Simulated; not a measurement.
# Angle-resolved view of bilayer T-SnS2, part 2 of 5

How far below the vacuum do the levels of bilayer T-SnS2 lie, and where along the normal do they sit?

DFT, PBEsol, plane-wave PAW, default files, scalar-relativistic (the session's first sound run).

So far, ionisation potential, upper face (eV): step 2 (relaxing the atoms) 6.65.

### 3. Bands by layer

This is the main run. States are solved along the surface zone's path and weighed by where they lie along the normal, since photoemission sees the top layers.

input.yaml reads:

```yaml
crystal:
  lattice:
    - [3.6233817178, 0.0, 0.0]
    - [-1.8116908589, 3.1379406152, 0.0]
    - [0.0, 0.0, 24.0915385915]
  atoms:
    - { symbol: S, position: [0.3333333333, 0.6666666667, 0.6779640379] }
    - { symbol: Sn, position: [0.6666666667, 0.3333333333, 0.6167259122] }
    - { symbol: S, position: [0.0, 0.0, 0.555402443] }
    - { symbol: S, position: [0.6666666667, 0.3333333333, 0.4445942182] }
    - { symbol: Sn, position: [0.3333333333, 0.6666666667, 0.3833274033] }
    - { symbol: S, position: [0.0, 0.0, 0.3220004344] }
kpoints:
  mp_grid: { grid: [12, 12, 1] }
scf:
  occupations: { method: fermi_dirac, width: 0.02 }
  n_extra_bands: 8
hamiltonian:
  xc: pbesol
  pseudopotentials: { kind: paw }
output:
  forces: true
  write_potential: true
  volumetric_format: []
  efg: { contact_densities: true }
  dos:
    projected: true
    de: 0.05
    e_range: [-30, 12]
    method: { smearing: { sigma: 0.12, scheme: gaussian } }
  eigenstates:
    kpoints:
      - [0.33333333, 0.33333333, 0.0]
      - [0.31666667, 0.31666667, 0.0]
      - [0.3, 0.3, 0.0]
      - [0.28333333, 0.28333333, 0.0]
      - [0.26666667, 0.26666667, 0.0]
      - [0.25, 0.25, 0.0]
      # [... 40 more points ...]
      - [0.36666667, 0.26666667, 0.0]
      - [0.35, 0.3, 0.0]
    e_range: [-8.0, 6.0]
    unfold:
      supercell_matrix: [[1, 0, 0], [0, 1, 0], [0, 0, 1]]
      layers:
        axis: 3
        edges: [0.145279, 0.402277, 0.454518, 0.545482, 0.597723, 0.854721]
```

On the command line:

```bash
dft run input.yaml --threads 2 --pin off --max-ram 4096MiB --backend cpu --events-out ev --progress --plain --runs-dir out
```

Numbers of over 12 decimals in the logs are rounded to 6 here.

What it wrote:

```text
[...]
Sn: output.efg is read without spin–orbit coupling, which moves field gradients at and beside such atoms by some per cent and up to a factor of two; PAW files take it under magnetization.noncollinear and magnetization.spin_orbit
[...]
Crystal: 6 atoms, lattice volume = 273.920 Å³
Basis set: ecut = 420 eV, 5301 PW (Γ), exchange–correlation on 50×50×324 points (8 copies of the dense FFT grid, shifted against one another)
Bands: 34, of which v1, the nominal top of the filled ones, is band 26 counted from 1 (25 counted from 0)
Symmetry: 6 space group operations
[...]
k-points: 19 of 144 (time reversal used)
[...]
SCF iter   1: F=—  HF=-15441.622719 eV  |F-HF|=—  |Δ(HF+E_count)|=         —  Δρ=3.68e-3  dr2=7.15e-2  ethr=1.77e-3  ⟨swp⟩=11.1  Hψ=3957  notcnv=0  defer=1
[...]
SCF iter   9: F=-15441.603109 eV  HF=-15441.603109 eV  |F-HF|=2.51e-8  |Δ(HF+E_count)|=   9.74e-8  Δρ=2.23e-6  dr2=3.72e-8  ethr=1.92e-10  ⟨swp⟩=18.6  Hψ=5773  notcnv=0
SCF 1 converged in 9 iterations: F = -15441.603109 eV  dr2 = 3.72e-8
[...]
NSCF: frozen V_eff on 48 k-points
SCF converged after 9 iterations
Free energy (F): -15441.603109 eV
[...]
Internal energy: -15441.603109 eV  (E = F + TS)
E sigma→0 (E₀):  -15441.603109 eV
Fermi energy:    0.500813 eV
[...]
--- Forces (eV/Å), atoms counted from 1 ---
  atom   1  S     -0.00000000     0.00000000     0.06869435
  atom   2  Sn     0.00000000     0.00000000     0.07577796
  atom   3  S      0.00000000    -0.00000000     0.00720216
  atom   4  S      0.00000000    -0.00000000    -0.01141530
  atom   5  Sn    -0.00000000    -0.00000000    -0.07055443
  atom   6  S     -0.00000000     0.00000000    -0.06971116
  max |Σ_I F_I| component: 6.41e-6 eV/Å
--- PAW observables at the nuclei: V_zz in 10²¹ V/m², potentials from the cell's mean, atoms counted from 1 ---
  atom   1  S  V_zz =    -4.449725   η = 0.0000   by run symmetry: allowed
            electrostatic potential = -1626.605379 V   contact ρ = 19704.517699 e/Å³
  atom   2  Sn V_zz =    +0.516470   η = 0.0000   by run symmetry: allowed
            electrostatic potential = -8162.092554 V   contact ρ = 1234523.097763 e/Å³
  atom   3  S  V_zz =    -4.318204   η = 0.0000   by run symmetry: allowed
            electrostatic potential = -1626.552682 V   contact ρ = 19705.037013 e/Å³
  atom   4  S  V_zz =    -3.891174   η = 0.0000   by run symmetry: allowed
            electrostatic potential = -1626.592249 V   contact ρ = 19705.077820 e/Å³
  atom   5  Sn V_zz =    +0.522133   η = 0.0000   by run symmetry: allowed
            electrostatic potential = -8162.129344 V   contact ρ = 1234523.135936 e/Å³
  atom   6  S  V_zz =    -4.170616   η = 0.0000   by run symmetry: allowed
            electrostatic potential = -1626.627510 V   contact ρ = 19704.552622 e/Å³
--- Band table (eV; the first three rows and the last of 19) ---
  k-point 0: bands = [... 22 lower, -0.4207, -0.4207, -0.3067, -0.3067, 2.0616, 2.8296, 3.4484, 3.5700, ... 4 higher]
  k-point 1: bands = [... 22 lower, -0.6339, -0.4152, -0.3687, -0.2304, 2.4534, 2.9273, 3.8648, 3.9910, ... 4 higher]
  k-point 2: bands = [... 22 lower, -1.2465, -0.3839, -0.3618, -0.1969, 2.7055, 2.8355, 4.3672, 4.5376, ... 4 higher]
  k-point 18: bands = [... 22 lower, -1.4090, -1.0684, -1.0497, -0.6315, 2.3745, 2.4708, 5.4039, 5.6919, ... 4 higher]
```

The job ended after 43 s (2 threads of Intel Xeon Platinum 8175M at 2.50GHz (Skylake/Cascade Lake), shared host; peak memory 0.71 GiB).

This step gave:

* free energy: -15441.6031 eV
* Fermi energy: 0.5008 eV
* gap on the k-mesh: 1.363 eV
* zero of energy: valence-band maximum
* share of occupied states in no projected shell: 0.0058 of the occupied states in the window
* ionisation potential, upper face: 6.656 eV
* upper vacuum level less the lowest empty level (Kohn–Sham affinity): 5.293 eV
* ionisation potential, lower face: 6.656 eV

A(k,E), total over k along the path and E. Zero: valence-band maximum.

Ten even steps from '_' (0.06 eV⁻¹) to '@' (6.88 eV⁻¹), each cell a mean:
```
______________::====::::::::::..::------::::....::::________
__________________::--..____::--::..__....::::::..__________
____________________..------::______________________________
____________..::::::::::::::::::..__________________________
------------::::....::......::::::--::________________::----
______________________......________::--::..______::--..____
______________________________________..::--------..________
______________________________________________..____________
______________________......________________________________
......::::::::::--==**%%@@%%**++++++====----::::::..........
======--::::--++******@@@@@@##==::::::--==++++++++++========
----::::::--++++--==**--::::++####==::............::--------
____..::--==::..::++--......::----**++--::........__________
____..----....--++::__________..::..--==++++****++==::..____
..::--::..::--==..______________..::............::==----::..
++==----------..__________________..::..____________--====++
**++==----::________________________..--::..________..--++**
__......____________..........__________..------------::..__
______________..::::............::..________________________
__________..--::..................::--..____________________
________::::__________________________::::..________________
....----..______________________________..--------::::::....
```
Columns: k along the path (Å⁻¹) from 0 to 2.74; rows upwards: E (eV) from -7.00 to 5.17.

A(k,E), top over k along the path and E. Zero: valence-band maximum.

Ten even steps from '0' (0.02 eV⁻¹) to '9' (1.82 eV⁻¹), each cell a mean:
```
000110125433333223333211231000
000000000231012321111233200000
000000000013332000000000000000
000001122222222210000000000000
333333322222122233200000001333
000000000001210001232100023100
000000000000000000012333320000
000000000000000000000011000000
000000000000110000000000000000
011222223468986554433222211110
443222356669998422234555554344
333334654473236874221111123433
001234213632112346642111100000
001331136200000131345677643100
123213451000000012111111243321
644444310000000001310000013456
664332000000000000132100001356
111100000011111000001333333211
000000012211111221000001100000
000001332111111122310000000000
000133100000000000033100000000
123310000000000000001333333211
```
Columns: k along the path (Å⁻¹) from 0 to 2.74; rows upwards: E (eV) from -7.00 to 5.17.

A(k,E), middle over k along the path and E. Zero: valence-band maximum.

Ten even steps from '0' (0.01 eV⁻¹) to '9' (0.91 eV⁻¹), each cell a mean:
```
000100012211111112222211220000
000000000110001210001122100000
000000000002221000000000000000
000001112211111110000000000000
444443321111111122100000001344
111000000000100000221100023211
000000000000000000012333320000
000000000000000000000011000000
000000000000000000000000000000
112344444678887777654333222211
776433456668996422346777776667
543334554453235663221112224556
012234312443233335432111110110
001331124200000221345678753100
023222342000000012112221233320
444433410000000002310000002344
764332000000000000132100001357
111100000011111100001333333211
000000013322222332000000000000
000001333333333333310000000000
000012000000000000022000000000
001100000000000000000111111000
```
Columns: k along the path (Å⁻¹) from 0 to 2.74; rows upwards: E (eV) from -7.00 to 5.17.

Peaks of A(k,E) at the labelled points: for each region the eleven nearest the zero at most, each over 6 % of that point's highest, and the highest may be left out; weight and spread sum the levels within three half widths or 0.3 eV, so near peaks share levels. Peaks of the spectral function, the first 40 of 66 rows:

```
point  weight on  E (eV)  A (1/eV)  weight near the peak  rms spread of levels (eV)
    K      total   -3.92     6.106                     4                      0.152
    K      total   -3.66     4.392                     6                      0.273
    K      total   -3.38     5.178                     3                       0.13
    K      total   -1.18     2.948                     3                      0.165
    K      total   -0.86      4.84                     4                      0.276
    K      total   -0.44     2.719                     3                      0.202
    K      total    2.62     3.889                     2                      0.048
    K        top   -3.92     1.634                 1.226                      0.168
    K        top   -3.64     1.423                 1.689                      0.265
    K        top   -3.38     1.307                 0.867                      0.139
    K        top   -1.18     0.804                 0.937                       0.16
    K        top   -0.86     1.581                 1.123                      0.241
    K        top   -0.46     0.601                 0.867                      0.172
    K        top    2.66     1.242                 0.586                      0.015
    K     middle   -3.94     0.961                 0.598                      0.134
    K     middle   -3.38     0.521                 0.279                      0.129
    K     middle   -1.18     0.674                 0.674                      0.165
    K     middle   -0.86     1.059                 0.868                      0.272
    K     middle   -0.44     0.538                 0.633                      0.199
    K     middle    2.62     0.737                 0.379                      0.048
    Γ      total   -5.54     2.219                     1                          0
    Γ      total   -4.76     2.231                     1                          0
    Γ      total   -1.58     2.458                     1                          0
    Γ      total   -0.52     9.327                     9                      0.206
    Γ      total    -0.2      9.28                     9                      0.206
    Γ      total    2.26     2.333                     1                          0
    Γ      total    3.04      2.47                     1                          0
    Γ      total     3.7     3.862                     2                      0.061
    Γ        top   -5.54     0.633                 0.284                          0
    Γ        top   -4.76     0.731                  0.33                          0
    Γ        top   -1.58     0.692                 0.284                          0
    Γ        top    -0.5     2.404                 2.426                      0.192
    Γ        top   -0.22     2.881                 2.426                      0.192
    Γ        top    2.26     0.697                 0.299                          0
    Γ        top    3.04     0.775                 0.319                          0
    Γ        top     3.7      1.02                  0.52                       0.06
    Γ     middle   -5.54     0.645                 0.296                          0
    Γ     middle   -4.76     0.406                 0.178                          0
    Γ     middle   -1.58     0.539                 0.234                          0
    Γ     middle   -0.44     1.194                 1.134                      0.205
```

The DOS has structure finer than the step of the table below, so its rows give means over 1 eV, whole bins alone (the curve runs from -22.7 to 5.07 eV). Peaks (eV: height): total -20.7: 72.7, -11.1: 9.23; S 3p -2.4: 4.00, -0.9: 7.28, -0.3: 8.24, 2.6: 2.43; S 3s -11.1: 7.95; Sn 5p -11.8: 1.02, -4.3: 1.15, -3.2: 0.891, -2.4: 1.10; Sn 5s -13.5: 0.373, -6.9: 1.80, -5.8: 0.726, 2.6: 1.48.

The DOS by E, zero at the valence-band maximum; means over each step; values in states/eV/cell:

```
E (eV)   total    S 3p     S 3s    Sn 5p    Sn 5s    Sn 4d
   -22       0       0        0        0        0        0
   -21    19.7  0.0611   0.0468  0.00796  0.00117     19.6
   -20   0.299  3.7e-4   5.4e-5   7.5e-5   9.7e-6    0.299
   -19       0       0        0        0        0        0
   -18       0       0        0        0        0        0
   -17       0       0        0        0        0        0
   -16       0       0        0        0        0        0
   -15       0       0        0        0        0        0
   -14   0.338  0.0158    0.194   0.0211    0.106   2.5e-4
   -13    1.38  0.0712    0.789    0.229    0.284  0.00152
   -12    2.87  0.0650     2.00    0.652    0.132  0.00957
   -11    3.42  0.0349     2.89    0.368   0.0744   0.0408
   -10       0       0        0        0        0        0
    -9       0       0        0        0        0        0
    -8       0  2.2e-5        0        0   3.5e-5        0
    -7    1.79   0.683    0.160  0.00613    0.923  0.00278
    -6    1.54   0.583    0.324  0.00878    0.610  0.00152
    -5    1.14   0.550    0.230    0.153    0.192   9.5e-4
    -4    2.79    1.79    0.142    0.805   0.0106  0.00519
    -3    3.55    2.51    0.141    0.807   0.0407  0.00601
    -2    3.89    3.00    0.127    0.674   0.0311  0.00619
    -1    5.47    5.04   0.0591    0.254   0.0275   0.0223
     0    3.83    3.68   0.0281   0.0464  0.00903   0.0183
     1  0.0890  0.0475  0.00141  0.00121   0.0319   8.9e-5
     2    1.85    1.01   0.0223   0.0549    0.646  0.00116
     3    2.06    1.13   0.0337   0.0777    0.731   8.0e-4
     4   0.292  0.0294   0.0549    0.169   7.7e-4        0
```

Sums over each group's atoms; a table of it gives point samples, which can step over narrow peaks. The DOS of the group by E, zero at the valence-band maximum; 7 of 12 lines; values in states/eV:

```
E (eV)  other layers: S 3p  layer 1: S 3p  layer 3: S 3p  other layers: S 3s  other layers: Sn 5p  layer 2: Sn 5p  layer 1: S 3s
   -22                   0              0              0                   0                    0               0              0
   -21              0.0305         0.0196         0.0198              0.0332              0.00359         0.00468         0.0198
   -20                   0              0              0                   0                    0               0              0
   -19                   0              0              0                   0                    0               0              0
   -18                   0              0              0                   0                    0               0              0
   -17                   0              0              0                   0                    0               0              0
   -16                   0              0              0                   0                    0               0              0
   -15                   0              0              0                   0                    0               0              0
   -14             0.00145        0.00135         8.7e-4              0.0254              0.00141         0.00187         0.0156
   -13              0.0363         0.0171         0.0190               0.389                0.116           0.119          0.186
   -12              0.0321         0.0154         0.0171               0.931                0.323           0.350          0.480
   -11              0.0292        0.00974         0.0127                2.34                0.232           0.193           1.04
   -10                   0              0              0                   0                    0               0              0
    -9                   0              0              0                   0                    0               0              0
    -8                   0              0              0                   0                    0               0              0
    -7               0.523          0.277          0.296              0.0999              0.00279         0.00284         0.0585
    -6               0.209         0.0992          0.108               0.120              0.00405         0.00431         0.0625
    -5               0.130         0.0757         0.0498               0.104              0.00634          0.0108         0.0423
    -4               0.950          0.386          0.475              0.0697                0.422           0.382         0.0341
    -3                1.08          0.489          0.528              0.0653                0.355           0.331         0.0231
    -2                1.53          0.785          0.715              0.0661                0.333           0.325         0.0384
    -1                2.37           1.62           1.25              0.0293                0.134           0.125         0.0148
     0                1.75          0.742          0.893              0.0122               0.0118          0.0109         6.7e-4
     1              7.3e-4         7.6e-4         6.9e-4              1.4e-5               1.5e-5          2.0e-5         4.9e-6
     2               0.463          0.218          0.215              0.0104               0.0236          0.0291        0.00492
     3               0.575          0.270          0.290              0.0219               0.0458          0.0430         0.0128
     4              0.0119        0.00549        0.00739              0.0295               0.0844          0.0943         0.0172
```

Simulated valence spectra by photon energy, shown to 13 eV, since a deeper line would dwarf them at some energies; the 100 % can be that line's tail at the edge; this run's widths, added to any smearing of the DOS itself: Gaussian 0.2 eV, Lorentzian 0.1 eV plus 0.05 an eV of depth. The intensity by binding energy, zero at the valence-band maximum; values in % of the maximum within 13 eV:

```
binding energy (eV)  150 eV  1486.7 eV  2984.3 eV  8047.8 eV
               -1.0    1.56       2.00       1.42      0.924
               -0.5    3.52       3.29       2.21       1.35
                0.0    47.9       30.5       17.9       8.66
                0.5    93.7       60.4       36.3       18.9
                1.0    75.8       48.7       30.5       17.6
                1.5    41.6       30.2       20.7       14.2
                2.0    43.9       36.0       27.2       21.4
                2.5    51.1       44.1       34.5       28.4
                3.0    33.7       31.4       25.4       21.9
                3.5    27.7       27.6       22.9       20.1
                4.0    26.4       27.8       23.5       21.0
                4.5    23.0       26.0       22.8       21.6
                5.0    11.7       18.0       17.6       20.4
                5.5    15.5       26.0       26.8       34.1
                6.0    13.5       24.6       26.4       35.9
                6.5    15.2       28.5       31.6       45.4
                7.0    15.9       30.1       33.9       50.4
                7.5    4.74       10.4       10.8       14.3
                8.0    2.30       6.45       6.03       6.47
                8.5    1.93       6.17       5.52       5.25
                9.0    2.09       6.96       6.20       5.62
                9.5    2.75       8.90       8.07       7.31
               10.0    4.50       13.5       12.6       11.8
               10.5    10.4       28.2       27.4       26.6
               11.0    32.5       82.0       81.7       81.4
               11.5    36.5       91.9       92.2       92.5
               12.0    25.8       66.9       67.4       68.8
               12.5    17.1       46.5       46.8       48.9
```

(Part 2 of 5 ends here.)

[Logs are printed without paths, hosts, clocks, repeated set-up lines and the standing remarks that a program may print on its own settings, such as how far it seeks lower states.]

[Hosts, paths, dates, database ids (printed as entryN), source tags and the programs' standing remarks are cut or masked in the printed files.]

[Maps of the electrostatic potential energy from the program leave out the sawtooth potential of an applied field or a dipole correction, so their vacuum need not be flat; work functions include it.]
